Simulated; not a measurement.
**Lattice dynamics of WSe2 (P6_3/mmc)**

Aim: the vibrations of WSe2 (P6_3/mmc), their spectra, and whether the structure is stable.

Main program and level: unnamed code; DFT PBEsol, scalar-relativistic, plane waves, PAW; PAW set soft_1.

Experimental background.

For WSe2, 2H (literature value), “Pressure coefficients for direct optical transitions in MoS2, MoSe2, WS2, and WSe2 crystals and semiconductor to metal transitions” (2016, pmc:4877596) quotes earlier work: lattice constant c (c, literature experiment) 12.96 Å [literature value].

“Time-resolved XUV ARPES with tunable 24–33 eV laser pulses at 30 meV resolution” (2019, pmc:6684652) reports for WSe2, 2H, by time-resolved ARPES, 1.59 eV pump and 30 eV probe (bulk layered crystal, photoexcited electrons in Q valleys): band gap (indirect gap, valence band maximum at Gamma to conduction band …) 1.3 eV [energy of photoexcited electrons at Q above the valence band top in a pumped sample …].

For WSe2, 2H (bulk WSe2, 300 K), “Unveiling the complex phonon nature and phonon cascades in 1L to 5L WSe2 using multiwavelength excitation Raman scattering” (2024, pmc:11325308) gives, by Raman spectroscopy, 488 nm: Raman mode (E2g interlayer shear mode) 24 cm⁻¹ [weak low-frequency line; resolution about 2 cm-1; scale calibrated on Si line at 520 cm-1]; Raman mode (E1g at Gamma) 176 cm⁻¹ [E1g is forbidden in backscattering geometry; resolution about 2 cm-1; scale calibrated on …]; Raman mode (overlapped E2g and A1g at Gamma) 250 cm⁻¹ [unresolved overlap of E2g and A1g; resolution about 2 cm-1; scale calibrated on Si line …].

The database entry behind the starting cell differs from later determinations by our own check (a about 0.2 % long), so it need not match the best structure at ambient conditions.

### Step 1. Set-up

It takes space group P6_3/mmc (No. 194, hexagonal). Conventional cell: a = 3.290 Å, b = 3.290 Å, c = 12.970 Å, α = 90.00°, β = 90.00°, γ = 120.00°. Nearest to W lie 6 Se at 2.53 Å. Nearest to Se lie 3 W at 2.53 Å. Farther neighbours and most contacts between anions are not listed.

### Step 2. Bringing the structure to rest

The cell and atoms are relaxed, since residual forces and stress would shift the frequencies.

Input file input.yaml:

```yaml
crystal:
  lattice:
    - [3.29, 0.0, 0.0]
    - [-1.645, 2.8492235785, 0.0]
    - [0.0, 0.0, 12.97]
  atoms:
    - { symbol: W, position: [0.3333333333, 0.6666666667, 0.25] }
    - { symbol: W, position: [0.6666666667, 0.3333333333, 0.75] }
    - { symbol: Se, position: [0.3333333333, 0.6666666667, 0.621] }
    - { symbol: Se, position: [0.6666666667, 0.3333333333, 0.121] }
    - { symbol: Se, position: [0.3333333333, 0.6666666667, 0.879] }
    - { symbol: Se, position: [0.6666666667, 0.3333333333, 0.379] }
kpoints:
  mp_grid: { grid: [9, 9, 2] }
hamiltonian:
  xc: pbesol
  pseudopotentials: { kind: paw, paw: { folder: soft_1 }, xc_functional: pbe }
scf:
  occupations: { method: gaussian, width: 0.02 }
output:
  forces: true
  stress: true
  eigenvalues: true
  write_density: true
  write_potential: true
  elf: true
  volumetric_format: npy
relax:
  adjacent_minimum: "off"
  f_tol: 0.005
  max_steps: 80
  cell: { stress_tol: 0.05 }
```

Run with:

```bash
$ dft run input.yaml --threads 4 --pin off --max-ram 8192MiB --backend cpu --events-out ev --progress --plain --runs-dir out
```

Numbers of over 12 decimals in the logs are rounded to 6 here.

Output:

```text
Engine: dft, x86_64-unknown-linux-gnu
Pseudopotentials: kind: paw
Pseudopotential: W, paw, valence charge 14, recommended cutoff 420 eV (normal), soft_1/W.paw
Pseudopotential: Se, paw, valence charge 16, recommended cutoff 420 eV (normal), soft_1/Se.paw
Functional definition: PBEsol
  exchange = pbesol_x
  correlation = pbesol_c
Crystal: 6 atoms, lattice volume = 121.580 Å³
Basis set: ecut = 420 eV, 2419 PW (Γ), exchange–correlation on 48×48×180 points (8 copies of the dense FFT grid, shifted against one another)
Bands: 56, of which v1, the nominal top of the filled ones, is band 46 counted from 1 (45 counted from 0)
Symmetry: 24 space group operations
Space group: P63/mmc (ITA 194), of the structure as read, at distance tolerance 5.0e-5 Å
k-points: 24 of 162
Non-local potential: W, projectors of the file, l = 0: 3, l = 1: 2, l = 2: 2, l = 3: 1
Non-local potential: Se, projectors of the file, l = 0: 2, l = 1: 2, l = 2: 3, l = 3: 1
PAW form: soft (Blöchl's): semilocal exchange-correlation on the pseudo side does not see the compensation charge
PAW frozen core: W, regenerated for the run's functional, and the local potential with it (the file was generated under x = pbe(κ = 0.804, μ = 0.219515), c = pbe(β = 0.066725))
PAW frozen core: Se, regenerated for the run's functional, and the local potential with it (the file was generated under x = pbe(κ = 0.804, μ = 0.219515), c = pbe(β = 0.066725))
PAW one-centre angular grid: W, 590 points (default); XC on 64 Gauss nodes
PAW one-centre angular grid: Se, 590 points (default); XC on 64 Gauss nodes
Initial density: superposition of atomic densities (chi_scale 0.1, normalization cell, long waves kept (reshape's long-wave potential 0.04 eV rms))
Initial wavefunctions: pseudopotential atomic-orbital guess
Functional: x = pbesol(κ = 0.804, μ = 0.123457), c = pbesol(β = 0.046)
SCF iter   1: F=—  HF=-42216.724538 eV  |F-HF|=—  |Δ(HF+E_count)|=         —  Δρ=3.67e-2  dr2=5.79e0  ethr=3.10e-3  ⟨swp⟩=6.5  Hψ=4828  notcnv=0  defer=1
preconditioner: auto → Resta (q_TF=auto, 2.604 Å⁻¹)  ε∞=6.1  [insulator: Δε(μ)=0.843 eV  Ē_g=8.960 eV  σ=0.020 eV  W_gap=1.00  n_scr=40 (ndim 8)  ℏωp=20.2 eV  f_vac=0.022  D(μ)=0.00/eV (n_scr^D=0)  ε∞_Penn≈6.1]
SCF iter   2: F=—  HF=-42215.845869 eV  |F-HF|=—  |Δ(HF+E_count)|=   8.79e-1  Δρ=2.24e-2  dr2=8.15e-1  ethr=3.10e-3  ⟨swp⟩=2.7  Hψ=1886  notcnv=0  defer=58
SCF iter   3: F=—  HF=-42215.638755 eV  |F-HF|=—  |Δ(HF+E_count)|=   2.07e-1  Δρ=8.61e-3  dr2=2.48e-1  ethr=8.85e-4  ⟨swp⟩=2.1  Hψ=1811  notcnv=0  defer=58
SCF iter   4: F=—  HF=-42215.588707 eV  |F-HF|=—  |Δ(HF+E_count)|=   5.00e-2  Δρ=2.26e-3  dr2=8.30e-3  ethr=2.70e-4  ⟨swp⟩=2.3  Hψ=1816  notcnv=0  defer=58
SCF iter   5: F=—  HF=-42215.588627 eV  |F-HF|=—  |Δ(HF+E_count)|=   7.98e-5  Δρ=9.65e-4  dr2=1.84e-3  ethr=9.02e-6  ⟨swp⟩=2.0  Hψ=2600  notcnv=0  defer=58
[...]
basis re-selected at this cell: Δ(F+E_penalty+E_count) = -1.365e-5 eV, ΔP = -0.000 GPa vs the last step (what re-selecting the basis moved, of the pressure what is left beyond the Pulay correction that the steps carried, after the strain that the cell walked since its last selection, with what the two solves' SCF thresholds leave and, on support functions, any second-order correction that the steps lacked; it is no m [...]
SCF converged after 4 iterations
Free energy (F): -42215.600214 eV
Harris-Foulkes:  -42215.600214 eV  (|F-HF|=1.46e-11)
Internal energy: -42215.600214 eV  (E = F + TS)
E sigma→0 (E₀):  -42215.600214 eV
Fermi energy:    12.764303 eV
--- Per-component energies (eV) ---
  E_band       = -1745.650827
  E_kinetic    = 1290.734759
  E_local      = -12540.682057  (includes V_loc(G=0)·N_el)
  E_nonlocal   = -1455.696341
  E_hartree    = 6435.614155
  E_xc         = -872.069854
  E_vxc        = -826.284329  (∫ρ·V_xc dr)
  E_paw        = -25247.362845  (= ΣΔE_a)
  E_vpaw       = -1084.950090  (= ΣTr[D̂ρ^β])
  E_aug_tail   = -0.001208  (compensation charges beyond the density's cutoff)
  E_ewald      = -9830.614346
  E_core_change = 4.477523  (= ΣΔE_core)
  E_smearing   = -0.000000  (= −TS)
  E_closure    = 0.000000  (closes the sum)
  Σ components = -42215.600214   (vs F -42215.600214, Δ=0.00e0)
--- Forces (eV/Å), atoms counted from 1 ---
  atom   1  W      0.00000000     0.00000000     0.00000000
  atom   2  W      0.00000000    -0.00000000     0.00000000
  atom   3  Se    -0.00000000     0.00000000     0.00002957
  atom   4  Se    -0.00000000    -0.00000000     0.00002957
  atom   5  Se     0.00000000     0.00000000    -0.00002957
  atom   6  Se    -0.00000000    -0.00000000    -0.00002957
  max |Σ_I F_I| component: 2.89e-17 eV/Å
--- Stress (GPa, compression-positive) ---
       -0.000098      -0.000000       0.000000
        0.000000      -0.000098       0.000000
        0.000000       0.000000       0.001914
  P = ⅓ Tr σ = 0.0006 GPa (0.006 kbar)
--- Band table (eV; the first three rows and the last of 24) ---
  k-point 0: bands = [... 42 lower, 10.8166, 11.0064, 11.1106, 12.1944, 14.9975, 14.9975, 15.0370, 15.0370, ... 6 higher]
  k-point 1: bands = [... 42 lower, 10.7966, 10.7966, 11.9542, 11.9542, 15.0055, 15.0055, 15.0055, 15.0055, ... 6 higher]
  k-point 2: bands = [... 42 lower, 10.6759, 11.1527, 11.3246, 11.9281, 14.4283, 14.6450, 14.7681, 14.7742, ... 6 higher]
  k-point 23: bands = [... 42 lower, 9.5434, 9.5434, 11.9468, 11.9468, 13.6673, 13.6673, 14.6833, 14.6833, ... 6 higher]
--- Relaxed structure (6 steps of the walk, 5 accepted, 2 SCFs on fresh bases) ---
  F+E_penalty+E_count = -42215.60021415 eV   max|allowed force component| = 2.957e-5 eV/Å   (the final SCF, on the basis selected at the relaxed cell)
  cell:  # Å, volume = 122.5454 Å³
    - [3.271035, 0.0, 0.0]
    - [-1.635518, 2.832800, 0.0]
    - [0.0, 0.0, 13.225008]
  atoms:
    - { symbol: W, position: [0.333333, 0.666667, 0.250000] }
    - { symbol: W, position: [0.666667, 0.333333, 0.750000] }
    - { symbol: Se, position: [0.333333, 0.666667, 0.623406] }
    - { symbol: Se, position: [0.666667, 0.333333, 0.123406] }
    - { symbol: Se, position: [0.333333, 0.666667, 0.876594] }
    - { symbol: Se, position: [0.666667, 0.333333, 0.376594] }
```

The job ended after 77 s (4 threads of Intel Xeon at 2.50GHz (Skylake/Cascade Lake), shared host; peak memory 0.59 GiB; 2.8 min of CPU time).

Relaxation path:

| step | energy less that of the first step (eV) | largest force component (eV/Å) | pressure (GPa) | volume (Å³) |
| --- | --- | --- | --- | --- |
| 1 | 0.0000 | 0.1301 | -1.25 | 121.58 |
| 2 | 0.0067 | 0.0681 | 1.99 | 120.02 |
| 3 | -0.0098 | 0.0201 | -0.09 | 121.49 |
| 4 | -0.0108 | 0.0129 | 0.08 | 122.28 |
| 5 | -0.0108 | 0.0042 | 0.02 | 122.48 |
| 6 | -0.0111 | 0.0041 | 0.03 | 122.48 |
| 7 | -0.0111 | 0.0000 | 0.00 | 122.55 |
| 8 | -0.0111 | 0.0000 | 0.00 | 122.55 |

The log counts 2 steps on a newly chosen plane-wave basis, not all of them marked here; energy and pressure can jump at such steps. Relaxation step 2 was tried and not accepted.

The run keeps the 24 symmetry operations that it works with, so distortions that break them were not tested.

| conventional cell, symmetrised | before | after | change |
| --- | --- | --- | --- |
| a (Å) | 3.290 | 3.271 | -0.6 % |
| b (Å) | 3.290 | 3.271 | -0.6 % |
| c (Å) | 12.970 | 13.225 | +2.0 % |
| volume (Å³/atom) | 20.26 | 20.42 | +0.8 % |

The atoms that moved most (Å, as changes of fractional coordinates times the final cell):

| atom | dx | dy | dz | length |
| --- | --- | --- | --- | --- |
| Se6 | 0.000 | 0.000 | -0.032 | 0.032 |
| Se3 | 0.000 | 0.000 | 0.032 | 0.032 |
| Se5 | 0.000 | 0.000 | -0.032 | 0.032 |
| Se4 | 0.000 | 0.000 | 0.032 | 0.032 |

The relaxed structure:

```cif
data_structure
_symmetry_space_group_name_H-M 'P 1'
_symmetry_Int_Tables_number 1
_cell_length_a 3.2710
_cell_length_b 3.2710
_cell_length_c 13.2250
_cell_angle_alpha 90.000
_cell_angle_beta 90.000
_cell_angle_gamma 120.000
_cell_volume 122.55
loop_
_atom_site_label
_atom_site_type_symbol
_atom_site_fract_x
_atom_site_fract_y
_atom_site_fract_z
_atom_site_occupancy
W1 W 0.33333 0.66667 0.25000 1
W2 W 0.66667 0.33333 0.75000 1
Se3 Se 0.33333 0.66667 0.62341 1
Se4 Se 0.66667 0.33333 0.12341 1
Se5 Se 0.33333 0.66667 0.87659 1
Se6 Se 0.66667 0.33333 0.37659 1
```

Numbers from this step:

```
pressure           : 5.72e-4 GPa
gap on the k-mesh  : 1.141 eV
volume per atom    : 20.42 Å³
direct gap on mesh : 1.597 eV
```

Valence density in the ac plane at fractional y = 0.333, with atoms of W and Se within 0.2 Å of it. It is the smooth field of the valence electrons, not physical close to the nuclei.

Ten steps, logarithmic in the rise over the least value, from '0' (0 e/Å³) to '9' (37 e/Å³), each cell a mean:
```
00000000000000000
00111000000000000
11111111000000001
11111111111111111
11111111234443321
11001113455555542
11111112455555432
11111111122332211
11111111100000011
11111110000000000
00000000000000000
00000000000000000
00000000000110000
00000001123433211
10000112358997522
11000112246876322
11111111112222111
11222111111111111
11111111111111111
11111111223332221
11000112358997422
10000012347886421
00000001112222110
00000000000000000
```
Columns run along a (3.3 Å), rows up along c (13.2 Å). Atoms in or near the plane, at fractional coordinates: W at (0.67, 0.75), Se at (0.67, 0.12), Se at (0.67, 0.38).

ELF in the ac plane at fractional y = 0.333, with atoms of W and Se within 0.2 Å of it. It is the smooth field of the valence electrons, not physical close to the nuclei.

Values, 24 rows by 14 columns, each cell a mean:
```
0.21 0.31 0.37 0.35 0.26 0.15 0.08 0.04 0.03 0.03 0.03 0.04 0.05 0.10
0.59 0.68 0.72 0.70 0.63 0.49 0.31 0.15 0.07 0.05 0.05 0.09 0.20 0.39
0.67 0.71 0.71 0.71 0.68 0.61 0.47 0.32 0.21 0.16 0.17 0.24 0.38 0.55
0.64 0.67 0.67 0.66 0.65 0.58 0.46 0.33 0.26 0.23 0.23 0.28 0.38 0.53
0.37 0.47 0.51 0.50 0.42 0.31 0.29 0.39 0.51 0.57 0.54 0.45 0.32 0.27
0.21 0.28 0.35 0.32 0.23 0.28 0.52 0.66 0.53 0.30 0.40 0.62 0.63 0.39
0.23 0.32 0.39 0.37 0.27 0.25 0.43 0.61 0.61 0.51 0.55 0.63 0.54 0.32
0.49 0.56 0.59 0.58 0.53 0.42 0.32 0.30 0.36 0.40 0.38 0.32 0.29 0.35
0.67 0.68 0.68 0.68 0.67 0.62 0.50 0.36 0.26 0.22 0.23 0.29 0.42 0.57
0.66 0.71 0.73 0.72 0.68 0.58 0.43 0.26 0.15 0.11 0.12 0.19 0.33 0.51
0.48 0.60 0.65 0.63 0.54 0.38 0.21 0.10 0.04 0.03 0.03 0.06 0.13 0.28
0.10 0.15 0.18 0.17 0.12 0.08 0.06 0.08 0.12 0.14 0.13 0.10 0.07 0.06
0.17 0.06 0.03 0.04 0.11 0.29 0.48 0.64 0.73 0.77 0.76 0.70 0.57 0.39
0.52 0.22 0.09 0.13 0.37 0.68 0.80 0.84 0.83 0.81 0.82 0.84 0.83 0.76
0.62 0.36 0.19 0.24 0.51 0.72 0.75 0.62 0.38 0.22 0.28 0.50 0.70 0.75
0.60 0.37 0.23 0.27 0.49 0.69 0.73 0.65 0.46 0.32 0.37 0.55 0.71 0.73
0.33 0.21 0.16 0.18 0.27 0.43 0.56 0.61 0.59 0.57 0.58 0.60 0.60 0.51
0.22 0.27 0.31 0.31 0.25 0.22 0.24 0.26 0.26 0.26 0.26 0.27 0.25 0.22
0.22 0.23 0.25 0.25 0.23 0.25 0.31 0.36 0.37 0.37 0.37 0.37 0.35 0.28
0.45 0.26 0.17 0.20 0.35 0.56 0.67 0.69 0.63 0.58 0.60 0.66 0.69 0.64
0.63 0.39 0.23 0.28 0.53 0.71 0.73 0.59 0.33 0.17 0.23 0.46 0.68 0.74
0.61 0.32 0.15 0.20 0.48 0.72 0.78 0.72 0.56 0.45 0.49 0.64 0.76 0.76
0.42 0.16 0.06 0.09 0.28 0.59 0.76 0.84 0.86 0.87 0.87 0.85 0.81 0.70
0.08 0.04 0.03 0.04 0.06 0.13 0.26 0.41 0.52 0.57 0.55 0.47 0.34 0.19
```
Columns run along a (3.3 Å), rows up along c (13.2 Å). Atoms in or near the plane, at fractional coordinates: W at (0.67, 0.75), Se at (0.67, 0.12), Se at (0.67, 0.38).

Electrostatic potential energy in the ac plane at fractional y = 0.333, with atoms of W and Se within 0.2 Å of it. With pseudopotentials it is smooth inside the atoms' cores, unlike the true potential.

Values in eV, 24 rows by 14 columns, each cell a mean:
```
 16  16  16  16  16  16  16  16  17  17  17  16  16  16
 13  11  10  11  12  13  15  16  16  16  16  16  15  14
  8   4   2   2   5  10  13  14  15  15  15  15  14  12
  9   6   5   5   7  10  10  10   9   8   9  10  11  10
  9  11  12  11  10   6  -1 -11 -18 -21 -20 -15  -6   3
  5  10  12  12   8  -3 -20 -29 -30 -30 -30 -30 -26 -12
  6  11  13  12   9   0 -15 -26 -29 -30 -30 -28 -22  -7
 10  10  10  10  10   8   5  -1  -6  -9  -8  -4   2   7
  8   4   2   2   5   9  11  12  12  12  12  12  12  11
  9   6   4   5   7  11  13  15  15  16  16  15  14  13
 14  13  13  13  14  15  15  16  16  16  16  16  16  15
 16  16  16  16  16  16  16  16  16  16  16  16  16  16
 16  16  16  16  16  16  15  14  13  12  12  13  14  15
 13  15  16  15  14  11   5  -1  -3  -2  -2  -2   2   8
  9  13  15  14  12   3  -5  -1  12  16  15   7  -5  -2
 10  12  13  13  11   5  -3  -5   3   7   6  -1  -5   1
  8   7   6   6   8   9   8   5   2   0   1   3   6   9
  3  -2  -5  -4   0   5   9  11  12  12  12  12  10   8
  5   1  -2  -1   2   7   9  11  11  11  11  11  10   8
 10  10  10  10  10   8   4  -1  -4  -4  -4  -3   1   7
  9  13  14  13  11   4  -5  -2  10  15  14   5  -6  -2
 11  14  15  15  12   6  -3  -3   6  10   8   1  -5   1
 14  16  16  16  15  13  10   5   2   1   1   3   8  12
 16  16  17  16  16  16  16  15  15  15  15  15  16  16
```
Columns run along a (3.3 Å; values clipped at the 3rd and 97th percentile), rows up along c (13.2 Å). Atoms in or near the plane, at fractional coordinates: W at (0.67, 0.75), Se at (0.67, 0.12), Se at (0.67, 0.38).

In this step the volume went from 20.26 to 20.42 Å³/atom.

### Step 3. Relaxing to small forces for the phonons

Phonons need a cell at rest on their own settings, so the relaxation is repeated with tight tolerances on forces and stress on the k mesh and occupations of the first response run.

Input file input.yaml:

```yaml
crystal:
  lattice:
    - [3.2710351942, 0.0, 0.0]
    - [-1.6355175971, 2.8327995749, 0.0]
    - [0.0, 0.0, 13.2250078178]
  atoms:
    - { symbol: W, position: [0.3333333333, 0.6666666667, 0.25] }
    - { symbol: W, position: [0.6666666667, 0.3333333333, 0.75] }
    - { symbol: Se, position: [0.3333333333, 0.6666666667, 0.6234061308] }
    - { symbol: Se, position: [0.6666666667, 0.3333333333, 0.1234061308] }
    - { symbol: Se, position: [0.3333333333, 0.6666666667, 0.8765938692] }
    - { symbol: Se, position: [0.6666666667, 0.3333333333, 0.3765938692] }
kpoints:
  mp_grid: { grid: [9, 9, 2] }
hamiltonian:
  xc: pbesol
  pseudopotentials: { kind: paw, paw: { folder: soft_1 }, xc_functional: pbe }
scf:
  occupations: { method: fixed }
output:
  forces: true
  stress: true
  eigenvalues: true
relax:
  adjacent_minimum: "off"
  f_tol: 0.001
  max_steps: 60
  cell: { stress_tol: 0.01 }
```

Output:

```text
[...]
Crystal: 6 atoms, lattice volume = 122.545 Å³
Basis set: ecut = 420 eV, 2457 PW (Γ), exchange–correlation on 48×48×180 points (8 copies of the dense FFT grid, shifted against one another)
Bands: 56, of which v1, the nominal top of the filled ones, is band 46 counted from 1 (45 counted from 0)
Symmetry: 24 space group operations
[...]
k-points: 24 of 162
[...]
- [3.271035, 0.0, 0.0]
    - [-1.635518, 2.832800, 0.0]
    - [0.0, 0.0, 13.2250078178]
  atoms:
    - { symbol: W, position: [0.333333, 0.666667, 0.25] }
    - { symbol: W, position: [0.666667, 0.333333, 0.750000] }
    - { symbol: Se, position: [0.333333, 0.666667, 0.6234061308] }
    - { symbol: Se, position: [0.666667, 0.333333, 0.1234061308] }
    - { symbol: Se, position: [0.333333, 0.666667, 0.8765938692] }
    - { symbol: Se, position: [0.666667, 0.333333, 0.3765938692] }
[key lines of the parts left out:]
SCF converged after 7 iterations
Free energy (F): -42215.600214 eV
Fermi energy:    12.194404 eV
P = ⅓ Tr σ = 0.0006 GPa (0.006 kbar)
```

Run time: 18 s. Hardware: 4 threads; peak memory 0.57 GiB.

Little changed from the start: no atom moved by 0.005 Å and no cell edge by 0.1 %.

Numbers from this step:

* pressure: 5.80e-4 GPa

The largest force component left is 0.028 meV/Å and the pressure is 0.001 GPa, within the tolerances set. The cell now holds 20.42 Å³/atom.

[end of part 1 of 2]

[Logs are printed without paths, hosts, clocks, repeated set-up lines and the standing remarks that a program may print on its own settings, such as how far it seeks lower states.]

[Hosts, paths, dates, database ids (printed as entryN), source tags and the programs' standing remarks are cut or masked in the printed files.]
